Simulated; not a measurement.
# Charge state 0 of Si_i (6-fold void) in Si3N4 (P6_3/m)

How does the lattice of Si3N4 (P6_3/m) respond to Si_i (6-fold void) at charge 0, and which states lie at the filling edge? The model is a cell of 126 host atoms with 1 Si put in.

Calculated with an electronic-structure code; plane-wave PAW DFT, PBEsol; relaxation and single points of a defect supercell.

## Step 1: Starting point

The cell holds 127 atoms: 55 Si and 72 N. Cell: a = 13.206 Å, b = 13.206 Å, c = 8.731 Å, α = 90.0°, β = 90.0°, γ = 120.0°. It derives from Si3N4 (space group P6_3/m). Nearest the centre at fractional (0.000, 1.000, 0.667): Si127 at 0.00 Å, N117 at 2.52 Å, N121 at 2.52 Å, N112 at 2.52 Å, N76 at 2.52 Å, N69 at 2.52 Å, N84 at 2.52 Å, Si102 at 2.79 Å.

Screening for the image-charge correction: ε∞ = (4.29, 4.29, 4.37), ε0 = (8.29, 8.29, 8.25), from a response run on this crystal (DFPT, PBEsol) at that run's own cell.

The cell's shortest repeat is 8.7 Å.

## Step 2: Relaxation, PBEsol

Each atom starts 0.05 Å or so off its site in a random direction: a symmetric start keeps its symmetry, and would miss off-centre moves and Jahn–Teller distortions. Forces are taken at one point at (¼, ¼, ¼).

The input, q0.relax/input.yaml:

```yaml
crystal:
  lattice:
    - [11.43668588, 6.60297367, 0.0]
    - [-11.43668588, 6.60297367, 0.0]
    - [0.0, 0.0, 8.73076733]
  atoms:
    - { symbol: Si, position: [0.01950046, 0.80655545, 0.25] }
    - { symbol: Si, position: [0.3528338, 0.47322211, 0.25] }
    - { symbol: Si, position: [0.68616713, 0.13988878, 0.25] }
    - { symbol: Si, position: [0.21294502, 0.01950046, 0.08333333] }
    - { symbol: Si, position: [0.54627835, 0.68616713, 0.08333333] }
    - { symbol: Si, position: [0.87961168, 0.3528338, 0.08333333] }
    - { symbol: Si, position: [0.13988878, 0.45372165, 0.08333333] }
    - { symbol: Si, position: [0.47322211, 0.12038832, 0.08333333] }
    - { symbol: Si, position: [0.80655545, 0.78705498, 0.08333333] }
    - { symbol: Si, position: [0.19344455, 0.21294502, 0.25] }
    - { symbol: Si, position: [0.52677789, 0.87961168, 0.25] }
    - { symbol: Si, position: [0.86011122, 0.54627835, 0.25] }
    - { symbol: Si, position: [0.12038832, 0.6471662, 0.25] }
    - { symbol: Si, position: [0.45372165, 0.31383287, 0.25] }
    - { symbol: Si, position: [0.78705498, 0.98049954, 0.25] }
    - { symbol: Si, position: [0.31383287, 0.86011122, 0.08333333] }
    - { symbol: Si, position: [0.6471662, 0.52677789, 0.08333333] }
    - { symbol: Si, position: [0.98049954, 0.19344455, 0.08333333] }
    - { symbol: "N", position: [0.0, 0.66666667, 0.25] }
    - { symbol: "N", position: [0.33333333, 0.33333333, 0.25] }
    - { symbol: "N", position: [0.66666667, 0.0, 0.25] }
    - { symbol: "N", position: [0.0, 0.33333333, 0.08333333] }
    - { symbol: "N", position: [0.33333333, 0.0, 0.08333333] }
    - { symbol: "N", position: [0.66666667, 0.66666667, 0.08333333] }
    - { symbol: "N", position: [0.21345843, 0.45653274, 0.25] }
    - { symbol: "N", position: [0.54679176, 0.12319941, 0.25] }
    - { symbol: "N", position: [0.8801251, 0.78986608, 0.25] }
    - { symbol: "N", position: [0.09025902, 0.8801251, 0.08333333] }
    - { symbol: "N", position: [0.42359235, 0.54679176, 0.08333333] }
    - { symbol: "N", position: [0.75692569, 0.21345843, 0.08333333] }
    - { symbol: "N", position: [0.12319941, 0.57640765, 0.08333333] }
    - { symbol: "N", position: [0.45653274, 0.24307431, 0.08333333] }
    - { symbol: "N", position: [0.78986608, 0.90974098, 0.08333333] }
    - { symbol: "N", position: [0.21013392, 0.09025902, 0.25] }
    - { symbol: "N", position: [0.54346726, 0.75692569, 0.25] }
    - { symbol: "N", position: [0.87680059, 0.42359235, 0.25] }
    - { symbol: "N", position: [0.1198749, 0.21013392, 0.08333333] }
    - { symbol: "N", position: [0.45320824, 0.87680059, 0.08333333] }
    - { symbol: "N", position: [0.78654157, 0.54346726, 0.08333333] }
    - { symbol: "N", position: [0.24307431, 0.78654157, 0.25] }
    - { symbol: "N", position: [0.57640765, 0.45320824, 0.25] }
    - { symbol: "N", position: [0.90974098, 0.1198749, 0.25] }
    - { symbol: Si, position: [0.01950046, 0.80655545, 0.58333333] }
    - { symbol: Si, position: [0.3528338, 0.47322211, 0.58333333] }
    - { symbol: Si, position: [0.68616713, 0.13988878, 0.58333333] }
    - { symbol: Si, position: [0.21294502, 0.01950046, 0.41666667] }
    - { symbol: Si, position: [0.54627835, 0.68616713, 0.41666667] }
    - { symbol: Si, position: [0.87961168, 0.3528338, 0.41666667] }
    - { symbol: Si, position: [0.13988878, 0.45372165, 0.41666667] }
    - { symbol: Si, position: [0.47322211, 0.12038832, 0.41666667] }
    - { symbol: Si, position: [0.80655545, 0.78705498, 0.41666667] }
    - { symbol: Si, position: [0.19344455, 0.21294502, 0.58333333] }
    - { symbol: Si, position: [0.52677789, 0.87961168, 0.58333333] }
    - { symbol: Si, position: [0.86011122, 0.54627835, 0.58333333] }
    - { symbol: Si, position: [0.12038832, 0.6471662, 0.58333333] }
    - { symbol: Si, position: [0.45372165, 0.31383287, 0.58333333] }
    - { symbol: Si, position: [0.78705498, 0.98049954, 0.58333333] }
    - { symbol: Si, position: [0.31383287, 0.86011122, 0.41666667] }
    - { symbol: Si, position: [0.6471662, 0.52677789, 0.41666667] }
    - { symbol: Si, position: [0.98049954, 0.19344455, 0.41666667] }
    - { symbol: "N", position: [0.0, 0.66666667, 0.58333333] }
    - { symbol: "N", position: [0.33333333, 0.33333333, 0.58333333] }
    - { symbol: "N", position: [0.66666667, 0.0, 0.58333333] }
    - { symbol: "N", position: [0.0, 0.33333333, 0.41666667] }
    - { symbol: "N", position: [0.33333333, 0.0, 0.41666667] }
    - { symbol: "N", position: [0.66666667, 0.66666667, 0.41666667] }
    - { symbol: "N", position: [0.21345843, 0.45653274, 0.58333333] }
    - { symbol: "N", position: [0.54679176, 0.12319941, 0.58333333] }
    - { symbol: "N", position: [0.8801251, 0.78986608, 0.58333333] }
    - { symbol: "N", position: [0.09025902, 0.8801251, 0.41666667] }
    - { symbol: "N", position: [0.42359235, 0.54679176, 0.41666667] }
    - { symbol: "N", position: [0.75692569, 0.21345843, 0.41666667] }
    - { symbol: "N", position: [0.12319941, 0.57640765, 0.41666667] }
    - { symbol: "N", position: [0.45653274, 0.24307431, 0.41666667] }
    - { symbol: "N", position: [0.78986608, 0.90974098, 0.41666667] }
    - { symbol: "N", position: [0.21013392, 0.09025902, 0.58333333] }
    - { symbol: "N", position: [0.54346726, 0.75692569, 0.58333333] }
    - { symbol: "N", position: [0.87680059, 0.42359235, 0.58333333] }
    - { symbol: "N", position: [0.1198749, 0.21013392, 0.41666667] }
    - { symbol: "N", position: [0.45320824, 0.87680059, 0.41666667] }
    - { symbol: "N", position: [0.78654157, 0.54346726, 0.41666667] }
    - { symbol: "N", position: [0.24307431, 0.78654157, 0.58333333] }
    - { symbol: "N", position: [0.57640765, 0.45320824, 0.58333333] }
    - { symbol: "N", position: [0.90974098, 0.1198749, 0.58333333] }
    - { symbol: Si, position: [0.01950046, 0.80655545, 0.91666667] }
    - { symbol: Si, position: [0.3528338, 0.47322211, 0.91666667] }
    - { symbol: Si, position: [0.68616713, 0.13988878, 0.91666667] }
    - { symbol: Si, position: [0.21294502, 0.01950046, 0.75] }
    - { symbol: Si, position: [0.54627835, 0.68616713, 0.75] }
    - { symbol: Si, position: [0.87961168, 0.3528338, 0.75] }
    - { symbol: Si, position: [0.13988878, 0.45372165, 0.75] }
    - { symbol: Si, position: [0.47322211, 0.12038832, 0.75] }
    - { symbol: Si, position: [0.80655545, 0.78705498, 0.75] }
    - { symbol: Si, position: [0.19344455, 0.21294502, 0.91666667] }
    - { symbol: Si, position: [0.52677789, 0.87961168, 0.91666667] }
    - { symbol: Si, position: [0.86011122, 0.54627835, 0.91666667] }
    - { symbol: Si, position: [0.12038832, 0.6471662, 0.91666667] }
    - { symbol: Si, position: [0.45372165, 0.31383287, 0.91666667] }
    - { symbol: Si, position: [0.78705498, 0.98049954, 0.91666667] }
    - { symbol: Si, position: [0.31383287, 0.86011122, 0.75] }
    - { symbol: Si, position: [0.6471662, 0.52677789, 0.75] }
    - { symbol: Si, position: [0.98049954, 0.19344455, 0.75] }
    - { symbol: "N", position: [0.0, 0.66666667, 0.91666667] }
    - { symbol: "N", position: [0.33333333, 0.33333333, 0.91666667] }
    - { symbol: "N", position: [0.66666667, 0.0, 0.91666667] }
    - { symbol: "N", position: [0.0, 0.33333333, 0.75] }
    - { symbol: "N", position: [0.33333333, 0.0, 0.75] }
    - { symbol: "N", position: [0.66666667, 0.66666667, 0.75] }
    - { symbol: "N", position: [0.21345843, 0.45653274, 0.91666667] }
    - { symbol: "N", position: [0.54679176, 0.12319941, 0.91666667] }
    - { symbol: "N", position: [0.8801251, 0.78986608, 0.91666667] }
    - { symbol: "N", position: [0.09025902, 0.8801251, 0.75] }
    - { symbol: "N", position: [0.42359235, 0.54679176, 0.75] }
    - { symbol: "N", position: [0.75692569, 0.21345843, 0.75] }
    - { symbol: "N", position: [0.12319941, 0.57640765, 0.75] }
    - { symbol: "N", position: [0.45653274, 0.24307431, 0.75] }
    - { symbol: "N", position: [0.78986608, 0.90974098, 0.75] }
    - { symbol: "N", position: [0.21013392, 0.09025902, 0.91666667] }
    - { symbol: "N", position: [0.54346726, 0.75692569, 0.91666667] }
    - { symbol: "N", position: [0.87680059, 0.42359235, 0.91666667] }
    - { symbol: "N", position: [0.1198749, 0.21013392, 0.75] }
    - { symbol: "N", position: [0.45320824, 0.87680059, 0.75] }
    - { symbol: "N", position: [0.78654157, 0.54346726, 0.75] }
    - { symbol: "N", position: [0.24307431, 0.78654157, 0.91666667] }
    - { symbol: "N", position: [0.57640765, 0.45320824, 0.91666667] }
    - { symbol: "N", position: [0.90974098, 0.1198749, 0.91666667] }
    - { symbol: Si, position: [0.0, 1.0, 0.666667] }
  host:
    repeats: [1, 1, 3]
    atoms:
      - { symbol: Si, position: [0.01950046, 0.80655545, 0.75] }
      - { symbol: Si, position: [0.3528338, 0.47322211, 0.75] }
      # ... 40 more atoms of the perfect host
basis:
  ecutwfc: 420
  xc_grid: 2
hamiltonian:
  xc: pbesol
  pseudopotentials: { kind: paw, paw: { folder: soft_1 }, xc_functional: pbe }
kpoints:
  mp_grid: { grid: [1, 1, 1], shift: [0.25, 0.25, 0.25] }
scf:
  occupations: { method: fixed }
  max_iter: 80
output:
  forces: true
  charged_corrections:
    epsilon: [4.29, 4.29, 4.37]
    static_epsilon: [8.29, 8.29, 8.25]
    defect_position: [0.0, 1.0, 0.666667]
relax:
  f_tol: 0.02
  max_steps: 80
  random_displacement: { amplitude: 0.05, seed: 1156 }
checkpoint:
  write: "../q0.relax.run"
  compress: false
  write_wavefunctions: true
  write_every: 100000
```

On the command line:

```console
$ dft run input.yaml --threads 4 --pin off --max-ram 15073MiB --backend cpu --events-out ev --progress --plain --runs-dir out
```

Numbers of over 12 decimals in the logs are rounded to 6 here.

The program printed:

```text
[... repeated set-up lines and file paths are left out, and long positions are rounded to six places ...]
Engine: dft, aarch64-unknown-linux-gnu
Pseudopotentials: kind: paw
Pseudopotential: Si, paw, valence charge 4, recommended cutoff 420 eV (normal), soft_1/Si.paw
Pseudopotential: N, paw, valence charge 5, recommended cutoff 420 eV (normal), soft_1/N.paw
Functional definition: PBEsol
  exchange = pbesol_x
  correlation = pbesol_c
Crystal: 127 atoms, lattice volume = 1318.628 Å³
Basis set: ecut = 420 eV, 25805 PW (Γ), exchange–correlation on 180×180×120 points (8 copies of the dense FFT grid, shifted against one another)
Bands: 417, of which v1, the nominal top of the filled ones, is band 290 counted from 1 (289 counted from 0)
Symmetry: 1 space group operations
k-points: 1
Non-local potential: Si, projectors of the file, l = 0: 2, l = 1: 2, l = 2: 1
Non-local potential: N, projectors of the file, l = 0: 2, l = 1: 2, l = 2: 1
PAW form: soft (Blöchl's): semilocal exchange-correlation on the pseudo side does not see the compensation charge
PAW frozen core: Si, regenerated for the run's functional, and the local potential with it (the file was generated under x = pbe(κ = 0.804, μ = 0.219515), c = pbe(β = 0.066725))
PAW frozen core: N, regenerated for the run's functional, and the local potential with it (the file was generated under x = pbe(κ = 0.804, μ = 0.219515), c = pbe(β = 0.066725))
PAW one-centre angular grid: Si, 110 points (default); XC on 64 Gauss nodes
PAW one-centre angular grid: N, 110 points (default); XC on 64 Gauss nodes
Initial density: superposition of atomic densities (chi_scale 0.1, normalization cell, long waves kept (reshape's long-wave potential 0.20 eV rms))
Initial wavefunctions: pseudopotential atomic-orbital guess
Functional: x = pbesol(κ = 0.804, μ = 0.123457), c = pbesol(β = 0.046)
SCF iter   1: F=—  HF=-61669.925029 eV  |F-HF|=—  |Δ(HF+E_count)|=         —  Δρ=1.47e-1  dr2=3.00e2  ethr=3.10e-3  ⟨swp⟩=6.0  Hψ=1659  notcnv=0  defer=125
preconditioner: auto → Resta (q_TF=auto, 2.379 Å⁻¹)  ε∞=3.6  [insulator: Δε(μ)=0.997 eV  Ē_g=15.280 eV  n_scr=282 (ndim 8)  ℏωp=24.6 eV  f_vac=0.008  ε∞_Penn≈3.6]
SCF iter   2: F=—  HF=-61578.862837 eV  |F-HF|=—  |Δ(HF+E_count)|=    9.11e1  Δρ=4.84e-2  dr2=1.84e1  ethr=3.10e-3  ⟨swp⟩=4.0  Hψ=941  notcnv=0  defer=125
SCF iter   3: F=—  HF=-61575.358303 eV  |F-HF|=—  |Δ(HF+E_count)|=    3.50e0  Δρ=2.34e-2  dr2=4.03e0  ethr=3.10e-3  ⟨swp⟩=2.0  Hψ=431  notcnv=0  defer=125
SCF iter   4: F=—  HF=-61574.757593 eV  |F-HF|=—  |Δ(HF+E_count)|=   6.01e-1  Δρ=2.37e-3  dr2=8.69e-2  ethr=6.95e-4  ⟨swp⟩=3.0  Hψ=587  notcnv=0  defer=125
SCF iter   5: F=—  HF=-61574.780766 eV  |F-HF|=—  |Δ(HF+E_count)|=   2.32e-2  Δρ=1.31e-3  dr2=2.54e-2  ethr=1.50e-5  ⟨swp⟩=3.0  Hψ=588  notcnv=0  defer=125
SCF iter   6: F=—  HF=-61574.786585 eV  |F-HF|=—  |Δ(HF+E_count)|=   5.82e-3  Δρ=4.62e-4  dr2=3.77e-3  ethr=4.38e-6  ⟨swp⟩=3.0  Hψ=576  notcnv=0  defer=125
SCF iter   7: F=—  HF=-61574.788398 eV  |F-HF|=—  |Δ(HF+E_count)|=   1.81e-3  Δρ=1.31e-4  dr2=3.80e-4  ethr=6.50e-7  ⟨swp⟩=2.0  Hψ=604  notcnv=0  defer=125
SCF iter   8: F=—  HF=-61574.789002 eV  |F-HF|=—  |Δ(HF+E_count)|=   6.05e-4  Δρ=1.07e-4  dr2=1.64e-4  ethr=6.55e-8  ⟨swp⟩=2.0  Hψ=585  notcnv=0  defer=125
SCF iter   9: F=-61574.789039 eV  HF=-61574.789035 eV  |F-HF|=3.63e-6  |Δ(HF+E_count)|=   3.28e-5  Δρ=1.87e-5  dr2=5.66e-6  ethr=1.72e-9  ⟨swp⟩=4.0  Hψ=1583  notcnv=0
SCF 1 converged in 9 iterations: F = -61574.789039 eV  dr2 = 5.66e-6
  greatest PAW one-centre occupation: 0.798 electrons in one spin orbital (limit 2), on the N atom at site 102 (counted from 0), in its partial waves of l = 0
relax step   1: F+E_penalty+E_count = -61574.78903879 eV  Δ(F+E_penalty+E_count) = +0.000e0 eV  max|allowed force component| = 2.837e0 eV/Å  Δτ_max = 0.0000 Å  (9 SCF iters, dr2 threshold 1.00e-5 eV, accepted)
[... the SCF cycles and remarks between the steps are left out from here to the last step ...]
relax step   2: F+E_penalty+E_count = -61578.02435632 eV  Δ(F+E_penalty+E_count) = -3.235e0 eV  max|allowed force component| = 1.835e0 eV/Å  Δτ_max = 0.0633 Å  (6 SCF iters, dr2 threshold 1.00e-4 eV, accepted)
relax step   3: F+E_penalty+E_count = -61579.81494296 eV  Δ(F+E_penalty+E_count) = -1.791e0 eV  max|allowed force component| = 1.546e-1 eV/Å  Δτ_max = 0.0640 Å  (6 SCF iters, dr2 threshold 1.00e-4 eV, accepted)
relax step   4: F+E_penalty+E_count = -61579.82982385 eV  Δ(F+E_penalty+E_count) = -1.488e-2 eV  max|allowed force component| = 5.285e-2 eV/Å  Δτ_max = 0.0356 Å  (6 SCF iters, dr2 threshold 1.49e-6 eV, accepted)
SCF iter   1: F=—  HF=-61579.831494 eV  |F-HF|=—  |Δ(HF+E_count)|=         —  Δρ=3.30e-4  dr2=1.15e-3  ethr=2.18e-6  ⟨swp⟩=5.0  Hψ=800  notcnv=0  defer=125
SCF iter   2: F=—  HF=-61579.831212 eV  |F-HF|=—  |Δ(HF+E_count)|=   2.83e-4  Δρ=1.80e-4  dr2=3.34e-4  ethr=1.98e-7  ⟨swp⟩=2.0  Hψ=427  notcnv=0  defer=125
SCF iter   3: F=—  HF=-61579.831105 eV  |F-HF|=—  |Δ(HF+E_count)|=   1.07e-4  Δρ=5.08e-5  dr2=3.23e-5  ethr=5.76e-8  ⟨swp⟩=2.0  Hψ=513  notcnv=0  defer=122
SCF iter   4: F=—  HF=-61579.830384 eV  |F-HF|=—  |Δ(HF+E_count)|=   7.21e-4  Δρ=1.38e-5  dr2=2.53e-6  ethr=5.57e-9  ⟨swp⟩=2.0  Hψ=585  notcnv=0  defer=122
SCF iter   5: F=—  HF=-61579.830384 eV  |F-HF|=—  |Δ(HF+E_count)|=   1.58e-7  Δρ=4.32e-6  dr2=3.25e-7  ethr=4.35e-10  ⟨swp⟩=3.0  Hψ=553  notcnv=0  defer=122
SCF iter   6: F=-61579.830384 eV  HF=-61579.830384 eV  |F-HF|=4.84e-9  |Δ(HF+E_count)|=   4.93e-8  Δρ=1.95e-6  dr2=5.72e-8  ethr=1.72e-11  ⟨swp⟩=5.0  Hψ=1266  notcnv=0
SCF 5 converged in 6 iterations: F = -61579.830384 eV  dr2 = 5.72e-8
relax step   5: F+E_penalty+E_count = -61579.83038395 eV  Δ(F+E_penalty+E_count) = -5.601e-4 eV  max|allowed force component| = 8.308e-3 eV/Å  Δτ_max = 0.0106 Å  (6 SCF iters, accepted)
NSCF: frozen V_eff on 1 k-points
the band table was solved once a step of the walk had ended and its energy, with any forces and stress, was formed, with the checks that follow a solve (2203 applications of the Hamiltonian). They found nothing against the state; [...]
SCF converged after 6 iterations
Free energy (F): -61579.830384 eV
Harris-Foulkes:  -61579.830384 eV  (|F-HF|=4.84e-9)
Internal energy: -61579.830384 eV  (E = F + TS)
E sigma→0 (E₀):  -61579.830384 eV
Fermi energy:    11.213484 eV
--- Per-component energies (eV) ---
  E_band       = 581.339760
  E_kinetic    = 11995.019389
  E_local      = -17935.422117  (includes V_loc(G=0)·N_el)
  E_nonlocal   = 3695.757808
  E_hartree    = 6303.410089
  E_xc         = -7432.353128
  E_vxc        = -8182.666703  (∫ρ·V_xc dr)
  E_paw        = -36291.382005  (= ΣΔE_a)
  E_vpaw       = -1598.234945  (= ΣTr[D̂ρ^β])
  E_aug_tail   = 0.064466  (compensation charges beyond the density's cutoff)
  E_ewald      = -21918.683840
  E_core_change = 3.758953  (= ΣΔE_core)
  E_smearing   = -0.000000  (= −TS)
  E_closure    = 0.000000  (closes the sum)
  Σ components = -61579.830384   (vs F -61579.830384, Δ=0.00e0)
--- Forces (eV/Å), atoms counted from 1 ---
  atom   1  Si    -0.00028223     0.00171115    -0.00059587
  atom   2  Si     0.00020448     0.00326799     0.00034055
  [... 66 atoms left out ...]
  atom  69  N      0.00033555     0.00575777     0.00018366
  [... 6 atoms left out ...]
  atom  76  N      0.00161063    -0.00050837     0.00136781
  [... 7 atoms left out ...]
  atom  84  N      0.00120643     0.00709921     0.00049251
  [... 3 atoms left out ...]
  atom  88  Si    -0.00137384     0.00035863    -0.00204874
  [... 4 atoms left out ...]
  atom  93  Si    -0.00360831    -0.00830774    -0.00123700
  [... 8 atoms left out ...]
  atom 102  Si    -0.00471539     0.00325153    -0.00112708
  [... 9 atoms left out ...]
  atom 112  N     -0.00060006    -0.00237337     0.00244830
  [... 4 atoms left out ...]
  atom 117  N      0.00621134     0.00155971     0.00306887
  [... 3 atoms left out ...]
  atom 121  N      0.00380465    -0.00810866    -0.00529588
  [... 5 atoms left out ...]
  atom 127  Si     0.00476677    -0.00525362    -0.00121754
  max |Σ_I F_I| component: 2.32e-5 eV/Å
--- Band table (eV) ---
  k-point 0: bands = ["-9.7203", "-9.5552", "-9.5331", "-9.0829", [... 409 left out ...] "17.2688", "17.2756", "17.2826", "17.3308"]
--- Relaxed structure (5 steps of the walk, 5 accepted, 0 SCFs on fresh bases) ---
  F+E_penalty+E_count = -61579.83038395 eV   max|allowed force component| = 8.308e-3 eV/Å
  atoms:
    - { symbol: Si, position: [0.019728, 0.806348, 0.248649] }
    - { symbol: Si, position: [0.352680, 0.473223, 0.249381] }
    [... 66 atoms left out ...]
    - { symbol: N, position: [0.877087, 0.783050, 0.586440] }
    [... 6 atoms left out ...]
    - { symbol: N, position: [0.216473, 0.094164, 0.586434] }
    [... 7 atoms left out ...]
    - { symbol: N, position: [0.905552, 0.122121, 0.586517] }
    [... 3 atoms left out ...]
    - { symbol: Si, position: [0.216023, 0.020769, 0.753088] }
    [... 4 atoms left out ...]
    - { symbol: Si, position: [0.804215, 0.783625, 0.753102] }
    [... 8 atoms left out ...]
    - { symbol: Si, position: [0.978851, 0.195159, 0.753237] }
    [... 9 atoms left out ...]
    - { symbol: N, position: [0.093765, 0.877589, 0.746815] }
    [... 4 atoms left out ...]
    - { symbol: N, position: [0.782802, 0.905588, 0.746898] }
    [... 3 atoms left out ...]
    - { symbol: N, position: [0.122297, 0.216805, 0.746896] }
    [... 5 atoms left out ...]
    - { symbol: Si, position: [-0.000274, 1.000089, 0.666506] }
```

The job ended after 2.1 min (4 threads of Arm Neoverse V2, shared host; peak memory 3 GiB; 7.9 min of CPU time).

Relaxation path:

| step | energy less that of the first step (eV) | largest force component (eV/Å) |
| --- | --- | --- |
| 1 | 0.0000 | 2.8374 |
| 2 | -3.2353 | 1.8348 |
| 3 | -5.0259 | 0.1546 |
| 4 | -5.0408 | 0.0529 |
| 5 | -5.0413 | 0.0083 |

The atoms that moved most (Å, from the sites as typed, ahead of the random displacement, the mean shift of all atoms taken out):

| atom | dx | dy | dz | length |
| --- | --- | --- | --- | --- |
| N121 | -0.046 | 0.063 | -0.027 | 0.083 |
| N117 | -0.031 | -0.071 | -0.027 | 0.082 |
| N69 | 0.046 | -0.062 | 0.027 | 0.082 |
| N76 | 0.030 | 0.071 | 0.027 | 0.082 |
| N112 | 0.072 | 0.009 | -0.028 | 0.077 |
| N84 | -0.071 | -0.010 | 0.028 | 0.077 |
| N70 | 0.059 | 0.005 | -0.017 | 0.061 |
| N79 | -0.033 | 0.049 | -0.017 | 0.061 |

The largest force component ends at 0.0083 eV/Å, within the tolerance of 0.02 eV/Å. The energy fell by 5.04 eV, counted from the randomly displaced start.

Neighbours of Si127 at the end:

| atom | distance (Å) |
| --- | --- |
| N84 | 2.576 |
| N112 | 2.581 |
| N76 | 2.582 |
| N121 | 2.583 |
| N117 | 2.585 |
| N69 | 2.586 |
| Si102 | 2.828 |
| Si52 | 2.829 |
| Si57 | 2.832 |
| Si43 | 2.832 |
| Si88 | 2.833 |
| Si93 | 2.834 |

(Part 1 of 2 ends here.)

[Logs are printed without paths, hosts, clocks, repeated set-up lines and the standing remarks that a program may print on its own settings, such as how far it seeks lower states.]

[Hosts, paths, dates, database ids (printed as entryN), source tags and the programs' standing remarks are cut or masked in the printed files.]

[A defect's name tells the site on which it was built; relaxed atoms can leave that site.]

[For some hosts the program warned that the k-mesh of the response run may be too coarse for force constants and the static dielectric constant; such warnings are not shown here.]
